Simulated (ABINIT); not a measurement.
# BN (R3m): G0W0 in ABINIT against the plane-wave cutoff, part 2 of 2

How does the gap of BN (R3m) converge in the plane-wave cutoff?

ABINIT 10.8.3; LDA and many-body steps on it, plane waves. Known limits of the many-body steps: not at the basis limit.

So far. Step 5 (Empty states on the mesh, 6×6×6 mesh, 16 bands): On this mesh the gap is 4.132 eV. Step 6 (Screening, 6×6×6 mesh, 12 bands, screening to 106.1 eV): Local fields lower ε∞ by 7 %.

## (8) Screening, 6×6×6 mesh, 12 bands, screening to 106.1 eV

This step: RPA screening on LDA, plane waves, norm-conserving pseudopotentials.

Contents of run.abi:

```
acell 3*1.0 Angstrom
rprim 
  1.251121783212 0.722335498301 3.372934403305
  -1.251121783212 0.722335498301 3.372934403305
  -0.000000000000 -1.444670996678 3.372934403289
ntypat 2
znucl 5 7
natom 2
typat 1 2
xred 
  0.999671200000 0.999671200000 0.999671200000
  0.332761800000 0.332761800000 0.332761800000
pp_dirpath "pseudos"
pseudos "B.upf, N.upf"
ecut 29
ngkpt 6 6 6
nshiftk 1
shiftk 0 0 0
kptopt 1
chksymbreak 0
istwfk *1
occopt 1
irdwfk 1
optdriver 3
nband 12
ecuteps 3.9
inclvkb 2
awtr 1
symchi 1
indata_prefix "in"
outdata_prefix "out"
tmpdata_prefix "tmp"
```

Run with:

```console
> OMP_NUM_THREADS=1 mpirun -n 4 abinit run.abi > log
```

Numbers of over 12 decimals in the logs are rounded to 6 here.

The log of the run:

```text
.Version 10.8.3 of ABINIT. v10.8.2 released Aug 2026.

 Symmetries : space group R3 m (#160); Bravais hR (rhombohedral)
[... echo of the input left out ...]
== DATASET  1 ==================================================================
-   mpi_nproc: 4, omp_nthreads: 1 (-1 if OMP is not activated)

--- !DatasetInfo
iteration_state: {dtset: 1, }
dimensions: {natom: 2, nkpt: 32, mband: 12, nsppol: 1, nspinor: 1, nspden: 1, mpw: 932, }
cutoff_energies: {ecut:  29.0, pawecutdg:  -1.0, }
electrons: {nelect:   8.00000000E+00, charge:   0.00000000E+00, occopt:   1.00000000E+00, tsmear:   1.00000000E-02, }

 SCREENING: Calculation of the susceptibility and dielectric matrices

 Based on a program developped by R.W. Godby, V. Olevano, G. Onida, and L. Reining.
 Incorporated in ABINIT by V. Olevano, G.-M. Rignanese, and M. Torrent.
.Using double precision arithmetic ; gwpc =  8

[... cell and pseudopotentials left out ...]
--------------------------------------------------------------------------------

 ==== K-mesh for the wavefunctions ====
 Number of points in the irreducible wedge :    32
[... list of points left out ...]
 Together with  6 symmetry operations and time-reversal symmetry
 yields   216 points in the full Brillouin Zone.

 ==== Q-mesh for the screening function ====
 Number of points in the irreducible wedge :    32
[... list of points left out ...]
 Together with  6 symmetry operations and time-reversal symmetry
 yields   216 points in the full Brillouin Zone.

 setmesh: FFT mesh size selected  =    24x   24x   24
          total number of points  =        13824

 vcoul_init : cutoff-mode = AUXILIARY_FUNCTION
 q-points for optical limit:   1
     1)      0.000010    0.000020    0.000030

- screening: taking advantage of time-reversal symmetry
- Maximum band index for partially occupied states nbvw = 4
- Remaining bands to be divided among processors   nbcw = 8
- Number of bands treated by each node ~2

 Number of electrons calculated from density =    8.0000; Expected =    8.0000
 average of density, n =  0.064818
 r_s =    1.5443
 omega_plasma =   24.5586 [eV]

 calculating chi0 at frequencies [eV] :
  1    0.000000E+00    0.000000E+00
  2    0.000000E+00    2.455859E+01

--------------------------------------------------------------------------------
  q-point number  1        q = ( 0.000000, 0.000000, 0.000000) [r.l.u.]
--------------------------------------------------------------------------------
[... chi0 elements left out ...]
 For q-point:  0.000010 0.000020 0.000030
  dielectric constant =   3.8720
  dielectric constant without local fields =   4.1630

  Average fulfillment of the sum rule on Im[epsilon] for q-point    1 :     23.60  [%]
[... wings left out ...]
  q-point number  2        q = ( 0.166667, 0.000000, 0.000000) [r.l.u.]
--------------------------------------------------------------------------------
[... chi0 elements left out ...]
  Average fulfillment of the sum rule on Im[epsilon] for q-point    2 :     67.46  [%]

 [... 30 further q-points ...]
```

Elapsed: 7.6 s, on 4 MPI ranks of Arm Neoverse V2, shared host; peak memory 0.44 GiB; 30 s of CPU time.

Numbers from this step:

```
ε∞ with local fields, on this mesh, along the program's q direction : 3.872
the same without local fields                                       : 4.163
plasma frequency                                                    : 24.56 eV
plane waves in the screening matrix                                 : 41
```

## (9) 29 Ha

The self-energy is evaluated for the states that the input lists, and the levels follow from it, in one-shot runs by the linearised quasiparticle equation.

This step: G0W0 on LDA, plane waves, norm-conserving pseudopotentials.

run.abi: that of step 8 with these lines changed.

```diff
@@ -23,8 +23,19 @@
 irdwfk 1
-optdriver 3
+optdriver 4
 nband 12
+gwcalctyp 0
+ecutsigx 29
+symsigma 1
+nkptgw 3
+kptgw 
+  -0.3333333333 0.3333333333 0.0000000000
+  0.5000000000 0.5000000000 0.0000000000
+  0.0000000000 0.0000000000 0.0000000000
+bdgw 
+  3 6
+  3 6
+  3 7
 ecuteps 3.9
-inclvkb 2
-awtr 1
-symchi 1
+irdscr 1
+ppmodel 1
 indata_prefix "in"
```

The log of the run:

```text
.Version 10.8.3 of ABINIT. v10.8.2 released Aug 2026.

 Symmetries : space group R3 m (#160); Bravais hR (rhombohedral)
[... echo of the input left out ...]
== DATASET  1 ==================================================================
-   mpi_nproc: 4, omp_nthreads: 1 (-1 if OMP is not activated)

--- !DatasetInfo
iteration_state: {dtset: 1, }
dimensions: {natom: 2, nkpt: 32, mband: 12, nsppol: 1, nspinor: 1, nspden: 1, mpw: 932, }
cutoff_energies: {ecut:  29.0, pawecutdg:  -1.0, }
electrons: {nelect:   8.00000000E+00, charge:   0.00000000E+00, occopt:   1.00000000E+00, tsmear:   1.00000000E-02, }

 SIGMA: Calculation of the GW corrections

 Based on a program developped by R.W. Godby, V. Olevano, G. Onida, and L. Reining.
 Incorporated in ABINIT by V. Olevano, G.-M. Rignanese, and M. Torrent.
.Using double precision arithmetic ; gwpc =  8

[... cell and pseudopotentials left out ...]
--------------------------------------------------------------------------------

 ==== K-mesh for the wavefunctions ====
 Number of points in the irreducible wedge :    32
[... list of points left out ...]
 Together with  6 symmetry operations and time-reversal symmetry
 yields   216 points in the full Brillouin Zone.

 ==== Q-mesh for screening function ====
 Number of points in the irreducible wedge :    32
[... list of points left out ...]
 Together with  6 symmetry operations and time-reversal symmetry
 yields   216 points in the full Brillouin Zone.

 vcoul_init : cutoff-mode = AUXILIARY_FUNCTION
 q-points for optical limit:   1
     1)      0.000010    0.000020    0.000030
 setmesh: FFT mesh size selected  =    36x   36x   36
          total number of points  =        46656

 Number of electrons calculated from density =    8.0000; Expected =    8.0000
[...]
number of plane-waves for wavefunctions           909
 number of bands                                    12
 number of q-points in IBZ                          32
 number of frequencies                               2
 number of real frequencies                          1
 number of imag frequencies                          1

 matrix elements of self-energy operator (all in [eV])

 Perturbative Calculation

--- !SelfEnergy_ee
iteration_state: {dtset: 1, }
kpoint     : [  -0.333,    0.333,    0.000, ]
spin       : 1
KS_gap     :    4.592
QP_gap     :    6.437
Delta_QP_KS:    1.845
data: !SigmaeeData |
     Band     E0 <VxcDFT>   SigX SigC(E0)      Z dSigC/dE  Sig(E)    E-E0       E
        3  -4.649 -15.960 -22.784   5.270   0.775  -0.290 -17.165  -1.204  -5.853
        4   2.399 -16.404 -19.877   3.331   0.807  -0.239 -16.519  -0.115   2.284
        5   6.991 -11.163  -5.695  -3.389   0.832  -0.202  -9.433   1.730   8.720
[...]
--- !SelfEnergy_ee
iteration_state: {dtset: 1, }
kpoint     : [   0.500,    0.500,    0.000, ]
spin       : 1
KS_gap     :    5.330
QP_gap     :    7.294
Delta_QP_KS:    1.964
data: !SigmaeeData |
     Band     E0 <VxcDFT>   SigX SigC(E0)      Z dSigC/dE  Sig(E)    E-E0       E
[...]
--- !SelfEnergy_ee
iteration_state: {dtset: 1, }
kpoint     : [   0.000,    0.000,    0.000, ]
spin       : 1
KS_gap     :    6.178
QP_gap     :    7.676
Delta_QP_KS:    1.498
data: !SigmaeeData |
     Band     E0 <VxcDFT>   SigX SigC(E0)      Z dSigC/dE  Sig(E)    E-E0       E
[...]
6  14.082 -14.381  -7.394  -3.526   0.838  -0.193 -11.480   2.901  16.983
        7  14.082 -14.381  -7.394  -3.526   0.838  -0.193 -11.480   2.901  16.983

== END DATASET(S) ==============================================================
================================================================================

 -outvars: echo values of variables after computation  --------
           etotal      0.0000000000E+00
            nband          12
             nkpt          32
          spgroup         160
 [... the other variables as echoed above ...]

 Calculation completed.
```

Run time: 2.8 s. Hardware: 4 MPI ranks; peak memory 0.14 GiB.

Numbers from this step:

```
G0W0 gap on the points computed              : 5.867 eV
starting gap on the mesh                     : 4.134 eV
k of the valence top                         : -0.3333, 0.3333, 0
k of the conduction bottom                   : 0.5, 0.5, 0
Z at the valence top                         : 0.807
Z at the conduction bottom                   : 0.84
least direct G0W0 gap on the computed points : 6.436 eV
```

The gap on the mesh goes from 4.13 eV to 5.87 eV, a correction of +1.73 eV.

## (10) Screening, 6×6×6 mesh, 12 bands, screening to 106.1 eV

This step: RPA screening on LDA, plane waves, norm-conserving pseudopotentials.

run.abi: that of step 9 with these lines changed.

```diff
@@ -14,3 +14,3 @@
 pseudos "B.upf, N.upf"
-ecut 29
+ecut 36
 ngkpt 6 6 6
@@ -23,19 +23,8 @@
 irdwfk 1
-optdriver 4
+optdriver 3
 nband 12
-gwcalctyp 0
-ecutsigx 29
-symsigma 1
-nkptgw 3
-kptgw 
-  -0.3333333333 0.3333333333 0.0000000000
-  0.5000000000 0.5000000000 0.0000000000
-  0.0000000000 0.0000000000 0.0000000000
-bdgw 
-  3 6
-  3 6
-  3 7
 ecuteps 3.9
-irdscr 1
-ppmodel 1
+inclvkb 2
+awtr 1
+symchi 1
 indata_prefix "in"
```

The log of the run:

```text
.Version 10.8.3 of ABINIT. v10.8.2 released Aug 2026.

 Symmetries : space group R3 m (#160); Bravais hR (rhombohedral)
[... echo of the input left out ...]
== DATASET  1 ==================================================================
-   mpi_nproc: 4, omp_nthreads: 1 (-1 if OMP is not activated)

--- !DatasetInfo
iteration_state: {dtset: 1, }
dimensions: {natom: 2, nkpt: 32, mband: 12, nsppol: 1, nspinor: 1, nspden: 1, mpw: 1289, }
cutoff_energies: {ecut:  36.0, pawecutdg:  -1.0, }
[...]
--------------------------------------------------------------------------------
[... chi0 elements left out ...]
 For q-point:  0.000010 0.000020 0.000030
  dielectric constant =   3.8717
  dielectric constant without local fields =   4.1622

  Average fulfillment of the sum rule on Im[epsilon] for q-point    1 :     23.58  [%]
[... wings left out ...]
  q-point number  2        q = ( 0.166667, 0.000000, 0.000000) [r.l.u.]
--------------------------------------------------------------------------------
[... chi0 elements left out ...]
  Average fulfillment of the sum rule on Im[epsilon] for q-point    2 :     67.40  [%]

 [... 30 further q-points ...]
```

It took 6.4 s on 4 MPI ranks; peak memory 0.49 GiB.

Numbers from this step:

- ε∞ with local fields, on this mesh, along the program's q direction: 3.872
- the same without local fields: 4.162
- plasma frequency: 24.56 eV
- plane waves in the screening matrix: 41

## (11) 36 Ha

This step: G0W0 on LDA, plane waves, norm-conserving pseudopotentials.

run.abi: that of step 10 with these lines changed.

```diff
@@ -23,8 +23,19 @@
 irdwfk 1
-optdriver 3
+optdriver 4
 nband 12
+gwcalctyp 0
+ecutsigx 36
+symsigma 1
+nkptgw 3
+kptgw 
+  -0.3333333333 0.3333333333 0.0000000000
+  0.5000000000 0.5000000000 0.0000000000
+  0.0000000000 0.0000000000 0.0000000000
+bdgw 
+  3 6
+  3 6
+  3 7
 ecuteps 3.9
-inclvkb 2
-awtr 1
-symchi 1
+irdscr 1
+ppmodel 1
 indata_prefix "in"
```

The log of the run:

```text
.Version 10.8.3 of ABINIT. v10.8.2 released Aug 2026.

 Symmetries : space group R3 m (#160); Bravais hR (rhombohedral)
[... echo of the input left out ...]
== DATASET  1 ==================================================================
-   mpi_nproc: 4, omp_nthreads: 1 (-1 if OMP is not activated)

--- !DatasetInfo
iteration_state: {dtset: 1, }
dimensions: {natom: 2, nkpt: 32, mband: 12, nsppol: 1, nspinor: 1, nspden: 1, mpw: 1289, }
cutoff_energies: {ecut:  36.0, pawecutdg:  -1.0, }
[...]
Band     E0 <VxcDFT>   SigX SigC(E0)      Z dSigC/dE  Sig(E)    E-E0       E
[...]
6  14.067 -14.384  -7.395  -3.529   0.838  -0.193 -11.484   2.900  16.967
        7  14.067 -14.384  -7.395  -3.529   0.838  -0.193 -11.484   2.900  16.967

== END DATASET(S) ==============================================================
================================================================================

 -outvars: echo values of variables after computation  --------
           etotal      0.0000000000E+00
            nband          12
             nkpt          32
          spgroup         160
 [... the other variables as echoed above ...]

 Calculation completed.
```

Wall time 3.2 s (4 MPI ranks); peak memory 0.42 GiB.

This step gave:

* G0W0 gap on the points computed: 5.865 eV
* starting gap on the mesh: 4.132 eV
* k of the valence top: -0.3333, 0.3333, 0
* k of the conduction bottom: 0.5, 0.5, 0
* least direct G0W0 gap on the computed points: 6.433 eV

Against the run before, the gap moves by −0.002 eV.

## (12) Screening, 6×6×6 mesh, 12 bands, screening to 106.1 eV

This step: RPA screening on LDA, plane waves, norm-conserving pseudopotentials.

run.abi: that of step 11 with these lines changed.

```diff
@@ -14,3 +14,3 @@
 pseudos "B.upf, N.upf"
-ecut 36
+ecut 45
 ngkpt 6 6 6
@@ -23,19 +23,8 @@
 irdwfk 1
-optdriver 4
+optdriver 3
 nband 12
-gwcalctyp 0
-ecutsigx 36
-symsigma 1
-nkptgw 3
-kptgw 
-  -0.3333333333 0.3333333333 0.0000000000
-  0.5000000000 0.5000000000 0.0000000000
-  0.0000000000 0.0000000000 0.0000000000
-bdgw 
-  3 6
-  3 6
-  3 7
 ecuteps 3.9
-irdscr 1
-ppmodel 1
+inclvkb 2
+awtr 1
+symchi 1
 indata_prefix "in"
```

The log of the run:

```text
.Version 10.8.3 of ABINIT. v10.8.2 released Aug 2026.

 Symmetries : space group R3 m (#160); Bravais hR (rhombohedral)
[... echo of the input left out ...]
== DATASET  1 ==================================================================
-   mpi_nproc: 4, omp_nthreads: 1 (-1 if OMP is not activated)

--- !DatasetInfo
iteration_state: {dtset: 1, }
dimensions: {natom: 2, nkpt: 32, mband: 12, nsppol: 1, nspinor: 1, nspden: 1, mpw: 1795, }
cutoff_energies: {ecut:  45.0, pawecutdg:  -1.0, }
[...]
--------------------------------------------------------------------------------
[... chi0 elements left out ...]
 For q-point:  0.000010 0.000020 0.000030
  dielectric constant =   3.8719
  dielectric constant without local fields =   4.1624

  Average fulfillment of the sum rule on Im[epsilon] for q-point    1 :     23.58  [%]
[... wings left out ...]
  q-point number  2        q = ( 0.166667, 0.000000, 0.000000) [r.l.u.]
--------------------------------------------------------------------------------
[... chi0 elements left out ...]
  Average fulfillment of the sum rule on Im[epsilon] for q-point    2 :     67.41  [%]

 [... 30 further q-points ...]
```

Elapsed: 9.4 s, on 4 MPI ranks; peak memory 0.56 GiB.

This step gave:

```
ε∞ with local fields, on this mesh, along the program's q direction : 3.872
the same without local fields                                       : 4.162
plasma frequency                                                    : 24.56 eV
plane waves in the screening matrix                                 : 41
```

## (13) 45 Ha

This step: G0W0 on LDA, plane waves, norm-conserving pseudopotentials.

run.abi: that of step 12 with these lines changed.

```diff
@@ -23,8 +23,19 @@
 irdwfk 1
-optdriver 3
+optdriver 4
 nband 12
+gwcalctyp 0
+ecutsigx 45
+symsigma 1
+nkptgw 3
+kptgw 
+  -0.3333333333 0.3333333333 0.0000000000
+  0.5000000000 0.5000000000 0.0000000000
+  0.0000000000 0.0000000000 0.0000000000
+bdgw 
+  3 6
+  3 6
+  3 7
 ecuteps 3.9
-inclvkb 2
-awtr 1
-symchi 1
+irdscr 1
+ppmodel 1
 indata_prefix "in"
```

The log of the run:

```text
.Version 10.8.3 of ABINIT. v10.8.2 released Aug 2026.

 Symmetries : space group R3 m (#160); Bravais hR (rhombohedral)
[... echo of the input left out ...]
== DATASET  1 ==================================================================
-   mpi_nproc: 4, omp_nthreads: 1 (-1 if OMP is not activated)

--- !DatasetInfo
iteration_state: {dtset: 1, }
dimensions: {natom: 2, nkpt: 32, mband: 12, nsppol: 1, nspinor: 1, nspden: 1, mpw: 1795, }
cutoff_energies: {ecut:  45.0, pawecutdg:  -1.0, }
[...]
Band     E0 <VxcDFT>   SigX SigC(E0)      Z dSigC/dE  Sig(E)    E-E0       E
[...]
6  14.065 -14.384  -7.395  -3.529   0.838  -0.193 -11.485   2.899  16.964
        7  14.065 -14.384  -7.395  -3.529   0.838  -0.193 -11.485   2.899  16.964

== END DATASET(S) ==============================================================
================================================================================

 -outvars: echo values of variables after computation  --------
           etotal      0.0000000000E+00
            nband          12
             nkpt          32
          spgroup         160
 [... the other variables as echoed above ...]

 Calculation completed.
```

Run time: 4 s. Hardware: 4 MPI ranks; peak memory 0.87 GiB.

Numbers from this step:

* G0W0 gap on the points computed: 5.866 eV
* starting gap on the mesh: 4.132 eV
* k of the valence top: -0.3333, 0.3333, 0
* k of the conduction bottom: 0.5, 0.5, 0
* least direct G0W0 gap on the computed points: 6.433 eV

Against the run before, the gap moves by +0.001 eV.

## (14) The runs together

Times are wall times on 4 MPI ranks of Arm Neoverse V2, shared host, good to a factor of about two. A run's time includes the screening step that it read.

| run | mesh | bands | screening cutoff (eV) | DFT gap (eV) | gap on the mesh (eV) | direct (eV) | ε∞ used | time |
| --- | --- | --- | --- | --- | --- | --- | --- | --- |
| 22 Ha | 6×6×6 | 12 | 106.1 | 4.124 | 5.856 | 6.438 | 3.89 | 10 s |
| 29 Ha | 6×6×6 | 12 | 106.1 | 4.134 | 5.867 | 6.436 | 3.87 | 10 s |
| 36 Ha | 6×6×6 | 12 | 106.1 | 4.132 | 5.865 | 6.433 | 3.87 | 9.6 s |
| 45 Ha | 6×6×6 | 12 | 106.1 | 4.132 | 5.866 | 6.433 | 3.87 | 13 s |

## (15) What came out

* 22 Ha: 5.856 eV
* 29 Ha: 5.867 eV
* 36 Ha: 5.865 eV
* 45 Ha: 5.866 eV
* known limits: not at the basis limit

**Reading.** The setting moved: plane-wave cutoff. From 22 Ha to 45 Ha the gap moves by +0.01 eV. It holds to 0.03 eV from 22 Ha on. Bands and screening cutoff are coupled, so a series along one setting does not show full convergence. Bands and cutoff are finite, so the gap is not at the basis limit. The miss can reach some tenths of an eV and take either sign; the mesh is an error of its own.

[Paths, hosts, dates, memory and timing lines, banners, echoed tables and standing remarks are left out of the program output.]

[Logs are printed without paths, hosts, clocks, repeated set-up lines and the standing remarks that a program may print on its own settings, such as how far it seeks lower states.]

[Runs of the session that timed out or met a known fault of the program may be left out.]

[Hosts, paths, dates, database ids (printed as entryN), source tags and the programs' standing remarks are cut or masked in the printed files.]

[G0W0 gaps are taken among the corrected bands and points alone; a level outside them can change the order at an edge.]

[Where the unnamed code stands beside ABINIT at settings called matched, ABINIT's density can come from a denser mesh and the files from another edition; pairs whose starting gaps differed by over 0.03 eV were left out, so agreement reads better than it is.]
